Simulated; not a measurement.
# CdS (P6_3mc): V_S, q = +1

One charge state (+1) of a vacancy in CdS (P6_3mc), run in a cell of 72 host atoms with 1 S taken out.

Main program and level: unnamed code; plane-wave PAW DFT, r2SCAN and PBEsol; relaxation and single points of a defect supercell at fixed charge in a uniform background.

## Step 1: Set-up

The cell holds 71 atoms: 36 Cd and 35 S. Its edges and angles: a = 12.492 Å, b = 12.492 Å, c = 13.535 Å, α = 90.0°, β = 90.0°, γ = 120.0°. It derives from CdS (space group P6_3mc). Nearest the centre at fractional (0.556, 0.444, 0.438): Cd61 at 2.54 Å, Cd30 at 2.54 Å, Cd37 at 2.54 Å, Cd33 at 2.55 Å, S63 at 4.15 Å, S32 at 4.15 Å, S59 at 4.15 Å, S28 at 4.15 Å. The cell carries charge +1.

Structure file:

```xyz
71
Lattice="12.4917 0.0000 0.0000 -6.2458 10.8181 0.0000 0.0000 0.0000 13.5350" Properties=species:S:1:pos:R:3 pbc="T T T"
Cd    2.0819    1.2020    3.3845
Cd    0.0000    2.4040    0.0007
S     2.0819    1.2020    5.9344
S     0.0000    2.4040    2.5506
Cd    2.0819    1.2020   10.1520
Cd    0.0000    2.4040    6.7682
S     2.0819    1.2020   12.7019
S     0.0000    2.4040    9.3181
Cd    0.0000    4.8080    3.3845
Cd   -2.0819    6.0101    0.0007
S     0.0000    4.8080    5.9344
S    -2.0819    6.0101    2.5506
Cd    0.0000    4.8080   10.1520
Cd   -2.0819    6.0101    6.7682
S     0.0000    4.8080   12.7019
S    -2.0819    6.0101    9.3181
Cd   -2.0819    8.4141    3.3845
Cd   -4.1639    9.6161    0.0007
S    -2.0819    8.4141    5.9344
S    -4.1639    9.6161    2.5506
Cd   -2.0819    8.4141   10.1520
Cd   -4.1639    9.6161    6.7682
S    -2.0819    8.4141   12.7019
S    -4.1639    9.6161    9.3181
Cd    6.2458    1.2020    3.3845
Cd    4.1639    2.4040    0.0007
S     6.2458    1.2020    5.9344
S     4.1639    2.4040    2.5506
Cd    6.2458    1.2020   10.1520
Cd    4.1639    2.4040    6.7682
S     6.2458    1.2020   12.7019
S     4.1639    2.4040    9.3181
Cd    4.1639    4.8080    3.3845
Cd    2.0819    6.0101    0.0007
S     2.0819    6.0101    2.5506
Cd    4.1639    4.8080   10.1520
Cd    2.0819    6.0101    6.7682
S     4.1639    4.8080   12.7019
S     2.0819    6.0101    9.3181
Cd    2.0819    8.4141    3.3845
Cd    0.0000    9.6161    0.0007
S     2.0819    8.4141    5.9344
S     0.0000    9.6161    2.5506
Cd    2.0819    8.4141   10.1520
Cd    0.0000    9.6161    6.7682
S     2.0819    8.4141   12.7019
S     0.0000    9.6161    9.3181
Cd   10.4097    1.2020    3.3845
Cd    8.3278    2.4040    0.0007
S    10.4097    1.2020    5.9344
S     8.3278    2.4040    2.5506
Cd   10.4097    1.2020   10.1520
Cd    8.3278    2.4040    6.7682
S    10.4097    1.2020   12.7019
S     8.3278    2.4040    9.3181
Cd    8.3278    4.8080    3.3845
Cd    6.2458    6.0101    0.0007
S     8.3278    4.8080    5.9344
S     6.2458    6.0101    2.5506
Cd    8.3278    4.8080   10.1520
Cd    6.2458    6.0101    6.7682
S     8.3278    4.8080   12.7019
S     6.2458    6.0101    9.3181
Cd    6.2458    8.4141    3.3845
Cd    4.1639    9.6161    0.0007
S     6.2458    8.4141    5.9344
S     4.1639    9.6161    2.5506
Cd    6.2458    8.4141   10.1520
Cd    4.1639    9.6161    6.7682
S     6.2458    8.4141   12.7019
S     4.1639    9.6161    9.3181
```

Screening for the image-charge correction: ε∞ = (6.29, 6.29, 6.38), ε0 = (9.82, 9.82, 10.49), computed on the host (DFPT, PBEsol, on the r2SCAN cell), and a cell off the functional's own equilibrium shifts the ionic part.

The cell's shortest repeat is 12.5 Å.

The run is spin-polarised, with the moment locked to 1 μB.

## Step 2: Geometry, r2SCAN

Random displacements of about 0.05 Å break the site symmetry at the start, so that the relaxation can reach a distorted minimum if there is one. Forces are taken at one point at (¼, ¼, ¼). The cell holds 1 electron fewer than the neutral one, with a uniform background that keeps it neutral on the whole. The electron count is odd, so at least one spin is unpaired; this run locks the moment at 1 μB.

qp1_M1.relax/input.yaml

```yaml
crystal:
  lattice:
    - [4.16389211, -3.0e-08, 0.0]
    - [-2.08194603, 3.60603636, 0.0]
    - [0.0, 0.0, 6.76750658]
  atoms:
    - { symbol: Cd, position: [0.66666667, 0.33333333, 0.50010523] }
    - { symbol: Cd, position: [0.33333333, 0.66666667, 0.00010523] }
    - { symbol: S, position: [0.66666667, 0.33333333, 0.87689477] }
    - { symbol: S, position: [0.33333333, 0.66666667, 0.37689477] }
  supercell: [3, 3, 2]
  defects: [{ vacancy: 34 }]
total_charge: 1
basis:
  ecutwfc: 500
  xc_grid: 2
hamiltonian:
  xc: r2scan
  pseudopotentials: { kind: paw, paw: { folder: soft_1 } }
kpoints:
  mp_grid: { grid: [1, 1, 1], shift: [0.25, 0.25, 0.25] }
magnetization:
  spin_polarized: true
  initial_magnetization: 1
  spin_locking: { lock_magnetization: hard }
scf:
  occupations: { method: fixed }
  max_iter: 60
output:
  forces: true
  charged_corrections: { epsilon: [6.29, 6.29, 6.38], static_epsilon: [9.82, 9.82, 10.49] }
relax:
  f_tol: 0.02
  max_steps: 80
  random_displacement: { amplitude: 0.05, seed: 8466 }
checkpoint:
  write: "../qp1_M1.relax.run"
  compress: false
  write_wavefunctions: true
  write_every: 100000
```

Started as:

```
> dft run input.yaml --threads 6 --pin off --max-ram 37683MiB --backend cuda --events-out ev --progress --plain --runs-dir out
```

Numbers of over 12 decimals in the logs are rounded to 6 here.

Log:

```text
[... repeated set-up lines and file paths are left out, and long positions are rounded to six places ...]
Warning: This run holds its total moment fixed (magnetization.spin_locking.lock_magnetization: hard) and mixes its density by anderson or broyden (scf.mixing.algorithm, typed or taken by auto). [...]
Engine: dft, x86_64-unknown-linux-gnu
Pseudopotentials: kind: paw
Pseudopotential: Cd, paw, valence charge 20, recommended cutoff 500 eV (meta_gga), soft_1/Cd.paw
Pseudopotential: S, paw, valence charge 6, recommended cutoff 500 eV (meta_gga), soft_1/S.paw
Functional definition: r2SCAN
  parameter k0 = 0.174
  parameter k1 = 0.065
  parameter a1 = 4.9479
  exchange = r2scan_x(k0 = k0, k1 = k1, a1 = a1)
  correlation = r2scan_c
device memory: the entry about to start is reckoned to put 13.8 GiB on a device that reports 78.6 GiB free
GPU FFT provider: cuFFT
GPU libraries: cuBLAS 13.8.2, cuFFT 12.4.0, cuSOLVER 12.3.4
Crystal: 71 atoms, lattice volume = 1829.072 Å³
Basis set: ecut = 500 eV, 46549 PW (Γ), exchange–correlation on 192×192×200 points (8 copies of the dense FFT grid, shifted against one another)
Bands: 558, of which v1, the nominal top of the filled ones, is band 465 counted from 1 (464 counted from 0)
Symmetry: 1 space group operations
k-points: 1
Non-local potential: Cd, projectors of the file, l = 0: 3, l = 1: 2, l = 2: 2, l = 3: 1
Non-local potential: S, projectors of the file, l = 0: 2, l = 1: 2, l = 2: 1
PAW form: soft (Blöchl's): semilocal exchange-correlation on the pseudo side does not see the compensation charge
PAW frozen core: Cd, regenerated for the run's functional (the file was generated under x = pbe(κ = 0.804, μ = 0.219515), c = pbe(β = 0.066725))
PAW frozen core: S, regenerated for the run's functional (the file was generated under x = pbe(κ = 0.804, μ = 0.219515), c = pbe(β = 0.066725))
PAW one-centre angular grid: Cd, 590 points (default); XC on 160 Gauss nodes
PAW one-centre angular grid: S, 302 points (default); XC on 160 Gauss nodes
Initial density: superposition of atomic densities (chi_scale 0.1, normalization cell, long waves kept (reshape's long-wave potential 0.17 eV rms))
Starting moments: Σ|m| = 1 μB on 71 of 71 sites
Initial wavefunctions: pseudopotential atomic-orbital guess
GPU buffer pool allocated for 921600 grid points (all kernels)
GPU transforms: local potential and band sums: pruned to the plane-wave sphere, on 96×96×100
Functional: x = r2scan, c = r2scan; τ floored in thin density (d = 2e-4 eV/Å³)
iter 1 solved again at ethr=1.71e-3 eV; its pass at ethr=3.10e-3 eV (dr2=1.59e1 eV) is discarded
SCF iter   1: F=—  HF=-329422.521717 eV  |F-HF|=—  |Δ(HF+E_count)|=         —  Δρ=1.70e-2 (↑1.63e-2 ↓1.70e-2)  dr2=1.58e1  dr2_τ=1.23e-1  dr2_m=2.11e-2  M=1.000 μB ∫|m|=1.056 μB  β_m=1.20  ethr=1.71e-3  ⟨swp⟩=1.0  Hψ=4438  notcnv=0  defer=178
preconditioner: auto → Resta (q_TF=auto, 2.437 Å⁻¹)  ε∞=4.2  [insulator: Δε(μ)=1.298 eV  Ē_g=12.275 eV  n_scr=442 (ndim 8)  ℏωp=22.0 eV  f_vac=0.085  ε∞_Penn≈4.2]
spin=Collinear: Resta preconditioning applied to the charge; magnetization (m = ρ↑ − ρ↓) channel mixes plain (no charge-response kernel on spin).
SCF iter   2: F=—  HF=-329421.637411 eV  |F-HF|=—  |Δ(HF+E_count)|=   8.84e-1  Δρ=1.10e-2 (↑1.10e-2 ↓1.10e-2)  dr2=6.97e0  dr2_τ=1.28e-1  dr2_m=5.86e-4  M=1.000 μB ∫|m|=1.138 μB  β_m=1.20  ethr=1.70e-3  ⟨swp⟩=2.5  Hψ=1538  notcnv=0  defer=182  κ⁻¹=1.0e0(r=1)
SCF iter   3: F=—  HF=-329422.017948 eV  |F-HF|=—  |Δ(HF+E_count)|=   3.81e-1  Δρ=4.52e-3 (↑4.52e-3 ↓4.50e-3)  dr2=1.21e0  dr2_τ=1.00e-2  dr2_m=1.64e-3  M=1.000 μB ∫|m|=1.116 μB  β_m=1.20  ethr=7.51e-4  ⟨swp⟩=3.0  Hψ=1819  notcnv=0  defer=183  κ⁻¹=6.1e-2(r=2)
SCF iter   4: F=—  HF=-329422.241125 eV  |F-HF|=—  |Δ(HF+E_count)|=   2.23e-1  Δρ=2.28e-3 (↑2.23e-3 ↓2.28e-3)  dr2=2.94e-1  dr2_τ=2.03e-3  dr2_m=7.69e-4  M=1.000 μB ∫|m|=1.103 μB  β_m=1.20  ethr=1.30e-4  ⟨swp⟩=2.5  Hψ=1297  notcnv=0  defer=183  κ⁻¹=2.1e-2(r=3)
SCF iter   5: F=—  HF=-329422.302984 eV  |F-HF|=—  |Δ(HF+E_count)|=   6.19e-2  Δρ=7.59e-4 (↑7.29e-4 ↓7.59e-4)  dr2=3.58e-2  dr2_τ=2.99e-4  dr2_m=4.64e-4  M=1.000 μB ∫|m|=1.095 μB  β_m=1.20  ethr=3.17e-5  ⟨swp⟩=2.5  Hψ=1854  notcnv=0  defer=183  κ⁻¹=2.0e-3(r=4)
SCF iter   6: F=—  HF=-329422.318551 eV  |F-HF|=—  |Δ(HF+E_count)|=   1.56e-2  Δρ=4.72e-4 (↑4.72e-4 ↓4.61e-4)  dr2=1.28e-2  dr2_τ=1.33e-4  dr2_m=1.88e-4  M=1.000 μB ∫|m|=1.096 μB  β_m=1.20  ethr=3.86e-6  ⟨swp⟩=2.5  Hψ=1583  notcnv=0  defer=183  κ⁻¹=1.1e-3(r=5)
SCF iter   7: F=—  HF=-329422.298094 eV  |F-HF|=—  |Δ(HF+E_count)|=   2.05e-2  Δρ=1.99e-4 (↑1.89e-4 ↓1.99e-4)  dr2=1.94e-3  dr2_τ=2.81e-5  dr2_m=5.31e-6  M=1.000 μB ∫|m|=1.099 μB  β_m=1.20  ethr=1.38e-6  ⟨swp⟩=2.0  Hψ=1540  notcnv=0  defer=183  κ⁻¹=5.8e-5(r=6)
SCF iter   8: F=—  HF=-329422.325157 eV  |F-HF|=—  |Δ(HF+E_count)|=   2.71e-2  Δρ=9.97e-5 (↑9.97e-5 ↓9.03e-5)  dr2=6.47e-4  dr2_τ=5.01e-6  dr2_m=2.85e-6  M=1.000 μB ∫|m|=1.096 μB  β_m=1.20  ethr=2.09e-7  ⟨swp⟩=2.0  Hψ=1305  notcnv=0  defer=183  κ⁻¹=2.9e-5(r=7)
SCF iter   9: F=—  HF=-329422.325497 eV  |F-HF|=—  |Δ(HF+E_count)|=   3.40e-4  Δρ=3.30e-5 (↑3.30e-5 ↓3.21e-5)  dr2=4.09e-5  dr2_τ=1.48e-6  dr2_m=9.20e-7  M=1.000 μB ∫|m|=1.095 μB  β_m=1.20  ethr=6.96e-8  ⟨swp⟩=2.0  Hψ=1581  notcnv=0  defer=183  κ⁻¹=4.3e-6(r=8)
SCF iter  10: F=—  HF=-329422.325515 eV  |F-HF|=—  |Δ(HF+E_count)|=   1.81e-5  Δρ=2.36e-5 (↑2.36e-5 ↓2.32e-5)  dr2=1.82e-5  dr2_τ=6.59e-7  dr2_m=6.50e-8  M=1.000 μB ∫|m|=1.096 μB  β_m=1.20  ethr=1.08e-9  ⟨swp⟩=4.0  Hψ=2704  notcnv=0  κ⁻¹=1.2e-6(r=8)
SCF iter  11: F=—  HF=-329422.325537 eV  |F-HF|=—  |Δ(HF+E_count)|=   2.22e-5  Δρ=8.74e-6 (↑8.24e-6 ↓8.74e-6)  dr2=2.57e-6  dr2_τ=7.01e-8  dr2_m=1.52e-7  M=1.000 μB ∫|m|=1.097 μB  β_m=1.20  ethr=1.08e-9  ⟨swp⟩=3.5  Hψ=2695  notcnv=0  κ⁻¹=2.6e-6(r=8)
SCF iter  12: F=-329422.325536 eV  HF=-329422.325537 eV  |F-HF|=9.07e-7  |Δ(HF+E_count)|=   9.34e-8  Δρ=3.00e-6 (↑3.00e-6 ↓3.00e-6)  dr2=6.77e-7  dr2_τ=3.95e-9  dr2_m=1.36e-8  M=1.000 μB ∫|m|=1.096 μB  ethr=2.76e-10  ⟨swp⟩=3.0  Hψ=2479  notcnv=0
SCF 1 converged in 12 iterations: F = -329422.325536 eV  dr2 = 6.77e-7
  greatest PAW one-centre occupation: 1.002 electrons in one spin orbital (limit 2), on the Cd atom at site 36 (counted from 0), in its partial waves of l = 0
relax step   1: F+E_penalty+E_count = -329422.32553607 eV  Δ(F+E_penalty+E_count) = +0.000e0 eV  max|allowed force component| = 6.618e-1 eV/Å  Δτ_max = 0.0000 Å  (12 SCF iters, dr2 threshold 1.00e-5 eV, accepted)
[... the SCF cycles and remarks between the steps are left out from here to the last step ...]
[...]
relax step   8: F+E_penalty+E_count = -329423.01998348 eV  Δ(F+E_penalty+E_count) = -5.112e-3 eV  max|allowed force component| = 5.038e-2 eV/Å  Δτ_max = 0.1265 Å  (9 SCF iters, dr2 threshold 5.91e-6 eV, accepted)
relax step   9: F+E_penalty+E_count = -329423.02267694 eV  Δ(F+E_penalty+E_count) = -2.693e-3 eV  max|allowed force component| = 5.822e-2 eV/Å  Δτ_max = 0.0796 Å  (9 SCF iters, dr2 threshold 8.97e-7 eV, accepted)
relax step  10: F+E_penalty+E_count = -329423.02474993 eV  Δ(F+E_penalty+E_count) = -2.073e-3 eV  max|allowed force component| = 1.128e-2 eV/Å  Δτ_max = 0.0314 Å  (8 SCF iters, dr2 threshold 1.20e-6 eV, accepted)
iter 1 solved again at ethr=8.05e-11 eV; its pass at ethr=3.10e-3 eV (dr2=7.48e-7 eV) is discarded
SCF iter   1: F=—  HF=-329423.024749 eV  |F-HF|=—  |Δ(HF+E_count)|=         —  Δρ=4.77e-6 (↑4.77e-6 ↓4.73e-6)  dr2=7.48e-7  dr2_τ=1.20e-8  dr2_m=8.20e-10  M=1.000 μB ∫|m|=1.105 μB  β_m=1.20  ethr=8.05e-11  ⟨swp⟩=1.0  Hψ=2914  notcnv=0  defer=179
SCF iter   2: F=—  HF=-329423.024749 eV  |F-HF|=—  |Δ(HF+E_count)|=   2.50e-7  Δρ=3.49e-6 (↑3.48e-6 ↓3.49e-6)  dr2=4.54e-7  dr2_τ=6.69e-9  dr2_m=3.10e-11  M=1.000 μB ∫|m|=1.105 μB  β_m=1.20  ethr=8.05e-11  ⟨swp⟩=1.5  Hψ=938  notcnv=0  defer=179  κ⁻¹=1.0e0(r=1)
SCF iter   3: F=-329423.024750 eV  HF=-329423.024750 eV  |F-HF|=3.00e-8  |Δ(HF+E_count)|=   3.60e-7  Δρ=6.86e-7 (↑6.58e-7 ↓6.86e-7)  dr2=3.99e-8  dr2_τ=9.75e-10  dr2_m=2.24e-10  M=1.000 μB ∫|m|=1.105 μB  ethr=1.08e-11  ⟨swp⟩=2.5  Hψ=3294  notcnv=0
SCF 11 converged in 3 iterations: F = -329423.024750 eV  dr2 = 3.99e-8
relax step  11: F+E_penalty+E_count = -329423.02474985 eV  Δ(F+E_penalty+E_count) = +7.660e-8 eV  max|allowed force component| = 1.119e-2 eV/Å  Δτ_max = 0.0000 Å  (3 SCF iters, accepted)
NSCF: frozen V_eff on 1 k-points
the band table was solved once a step of the walk had ended and its energy, with any forces and stress, was formed, with the checks that follow a solve (5500 applications of the Hamiltonian). They found nothing against the state; [...]
iter 1 solved again at ethr=4.31e-12 eV; its pass at ethr=3.10e-3 eV (dr2=4.00e-8 eV) is discarded
SCF iter   1: F=—  HF=-329423.024750 eV  |F-HF|=—  |Δ(HF+E_count)|=         —  Δρ=6.87e-7 (↑6.58e-7 ↓6.87e-7)  dr2=4.00e-8  dr2_τ=9.74e-10  dr2_m=2.22e-10  M=1.000 μB ∫|m|=1.105 μB  β_m=1.20  ethr=4.31e-12  ⟨swp⟩=2.0  Hψ=4027  notcnv=0
SCF iter   2: F=-329423.024750 eV  HF=-329423.024750 eV  |F-HF|=1.34e-8  |Δ(HF+E_count)|=   2.06e-8  Δρ=5.14e-7 (↑5.14e-7 ↓5.03e-7)  dr2=2.63e-8  dr2_τ=1.09e-10  dr2_m=1.23e-11  M=1.000 μB ∫|m|=1.105 μB  ethr=4.30e-12  ⟨swp⟩=2.5  Hψ=2050  notcnv=0
SCF 12 converged in 2 iterations: F = -329423.024750 eV  dr2 = 2.63e-8
NSCF: frozen V_eff on 1 k-points
the band table was solved once a step of the walk had ended and its energy, with any forces and stress, was formed, with the checks that follow a solve (4001 applications of the Hamiltonian). They found nothing against the state; [...]
SCF converged after 2 iterations
Stability not checked: this state was not tested for a lower state beside it, because the mixer in use, unlike msr1, does not test its closes by its own steps (another_mixer; see scf.mixing.algorithm and scf.lower_state_search)
Magnetization: 1.0000 μB (465.0000 up, 464.0000 down)
Absolute magnetization: 1.1184 μB (∫|ρ↑−ρ↓|, with the PAW one-centre terms)
Spin contamination: 0.0028 ħ² per cell (⟨S²⟩ above its minimum at these occupations)
Per-site moments (μB) at R_I (Å): [(-5.6240377875517284e-5, 1.043273), (6.53360903095514e-5, 1.046535), (0.013811, 1.018754), [... 68 left out ...]
Free energy (F): -329423.024750 eV
Harris-Foulkes:  -329423.024750 eV  (|F-HF|=1.34e-8)
Internal energy: -329423.024750 eV  (E = F + TS)
E sigma→0 (E₀):  -329423.024750 eV
Fermi energy:    7.053251 (↑ 7.053251, ↓ 5.989742) eV
--- Per-component energies (eV) ---
  E_band       = -19578.612167
  E_kinetic    = 19522.872956
  E_local      = -147753.570996  (includes V_loc(G=0)·N_el)
  E_nonlocal   = 5574.639721
  E_hartree    = 67250.389944
  E_xc         = -8269.335075
  E_vxc        = -10889.412785  (∫ρ·V_xc dr)
  E_paw        = -169984.564441  (= ΣΔE_a)
  E_vpaw       = -21215.785574  (= ΣTr[D̂ρ^β])
  E_aug_tail   = 0.000377  (compensation charges beyond the density's cutoff)
  E_vtau       = 681.865149  (kinetic-family band-sum trace: ∫τ·v_τ [+ j·A + Jᵃ·Aᵃ] dr)
  E_ewald      = -95739.283870
  E_core_change = -24.173366  (= ΣΔE_core)
  E_smearing   = -0.000000  (= −TS)
  E_closure    = 0.000000  (closes the sum)
  E_deformation_potential = 12.352601  (in the stress; not in F)
  Σ components = -329423.024750   (vs F -329423.024750, Δ=0.00e0)
--- Forces (eV/Å), atoms counted from 1 ---
  atom   1  Cd     0.00036316     0.00105057    -0.00080526
  atom   2  Cd     0.00159065    -0.00384668    -0.00043738
  [... 25 atoms left out ...]
  atom  28  S      0.00251322    -0.00350190    -0.00295398
  [... 1 atom left out ...]
  atom  30  Cd     0.00123371    -0.00120291    -0.00379832
  [... 1 atom left out ...]
  atom  32  S     -0.00077791    -0.00479390    -0.00252643
  atom  33  Cd    -0.00510398    -0.00088332     0.00682650
  [... 1 atom left out ...]
  atom  35  S      0.00541688    -0.00398565    -0.00397882
  [... 1 atom left out ...]
  atom  37  Cd    -0.01120201     0.00449976    -0.01018108
  [... 1 atom left out ...]
  atom  39  S     -0.00361358    -0.00114617    -0.00081533
  [... 19 atoms left out ...]
  atom  59  S      0.00446117     0.00105536    -0.00029374
  [... 1 atom left out ...]
  atom  61  Cd     0.00497596     0.00072500    -0.00272755
  [... 1 atom left out ...]
  atom  63  S      0.00541929     0.00414804    -0.00123770
  [... 8 atoms left out ...]
  max |Σ_I F_I| component: 1.22e-3 eV/Å
--- Charged-cell corrections in eV (Makov–Payne, q = +1.000 e, ε = [9.820, 9.820, 10.490]) ---
  F (periodic)     = -329423.024750  (uncorrected; the corrections below are reported, never added to it)
  E_corr1          = +0.166944  (monopole, q²α_M/2ε̄L, of the cell on which ε is isotropic)
  F Makov-Payne    = -329422.857806  (F + E_corr1; no measured alignment; for a localised charge, not one spread in a band: unchecked)
  no potential alignment in this run, which stands beside a crystal: run the host's input off dft write-host-input, and read the two finished runs by dft place-levels (neither reads a slab, a wire or a sheet, whose cell leaves a vacuum)
--- Band table (eV) ---
  k-point 0 ↑: bands = ["-98.3211", "-98.3202", "-98.0184", "-97.9718", [... 550 left out ...] "13.6684", "13.6960", "13.7327", "13.7511"]
  k-point 0 ↓: bands = ["-98.3184", "-98.3174", "-98.0104", "-97.9636", [... 550 left out ...] "13.6768", "13.7101", "13.7413", "13.7600"]
--- Relaxed structure (11 steps of the walk, 11 accepted, 0 SCFs on fresh bases) ---
  F+E_penalty+E_count = -329423.02474985 eV   max|allowed force component| = 1.119e-2 eV/Å
  atoms:
    - { symbol: Cd, position: [0.221391, 0.111305, 0.245368] }
    - { symbol: Cd, position: [0.110175, 0.224172, -0.002273] }
    [... 25 atoms left out ...]
    - { symbol: S, position: [0.446841, 0.230801, 0.194811] }
    [... 1 atom left out ...]
    - { symbol: Cd, position: [0.422920, 0.181083, 0.510535] }
    [... 1 atom left out ...]
    - { symbol: S, position: [0.444989, 0.221817, 0.690769] }
    - { symbol: Cd, position: [0.548240, 0.451700, 0.261286] }
    [... 1 atom left out ...]
    - { symbol: S, position: [0.440713, 0.559215, 0.188437] }
    [... 1 atom left out ...]
    - { symbol: Cd, position: [0.452694, 0.547343, 0.484461] }
    [... 1 atom left out ...]
    - { symbol: S, position: [0.446602, 0.553157, 0.676445] }
    [... 19 atoms left out ...]
    - { symbol: S, position: [0.769039, 0.552912, 0.194831] }
    [... 1 atom left out ...]
    - { symbol: Cd, position: [0.818199, 0.576732, 0.510346] }
    [... 1 atom left out ...]
    - { symbol: S, position: [0.777900, 0.554745, 0.690683] }
    [... 8 atoms left out ...]
```

Run time: 40 s. Hardware: 1 × NVIDIA H100 80GB HBM3 with 6 threads of AMD EPYC 7R13 (Zen 3), shared host; peak memory 4.7 GiB; 65 s of CPU time.

Relaxation path:

```tsv
step	energy less that of the first step (eV)	largest force component (eV/Å)
1	0.0000	0.6618
2	-0.6126	0.1572
3	-0.6354	0.1724
4	-0.6539	0.1213
5	-0.6767	0.0895
6	-0.6858	0.0812
7	-0.6893	0.0847
8	-0.6944	0.0504
9	-0.6971	0.0582
10	-0.6992	0.0113
11	-0.6992	0.0112
```

The atoms that moved most (Å, from the sites as typed, ahead of the random displacement, the mean shift of all atoms taken out):

```tsv
atom	dx	dy	dz	length
Cd30	-0.011	-0.444	0.145	0.467
Cd61	0.374	0.230	0.142	0.461
Cd37	0.155	-0.088	-0.208	0.274
Cd33	-0.136	0.080	0.155	0.221
S39	0.043	-0.025	-0.160	0.167
S28	-0.023	0.094	0.089	0.131
S59	-0.092	-0.027	0.089	0.131
S35	-0.068	0.041	0.003	0.080
```

The largest force component ends at 0.0112 eV/Å, within the tolerance of 0.02 eV/Å. The energy fell by 0.70 eV, counted from the randomly displaced start.

The atoms nearest to the centre after the run:

```tsv
atom	distance (Å)
Cd37	2.311
Cd33	2.403
Cd61	3.003
Cd30	3.012
S39	3.990
S59	4.026
S28	4.027
S42	4.118
S11	4.119
S63	4.176
```

(Part 1 of 3 ends here.)

[Logs are printed without paths, hosts, clocks, repeated set-up lines and the standing remarks that a program may print on its own settings, such as how far it seeks lower states.]

[Hosts, paths, dates, database ids (printed as entryN), source tags and the programs' standing remarks are cut or masked in the printed files.]

[A defect's name tells the site on which it was built; relaxed atoms can leave that site.]

[For some hosts the program warned that the k-mesh of the response run may be too coarse for force constants and the static dielectric constant; such warnings are not shown here.]
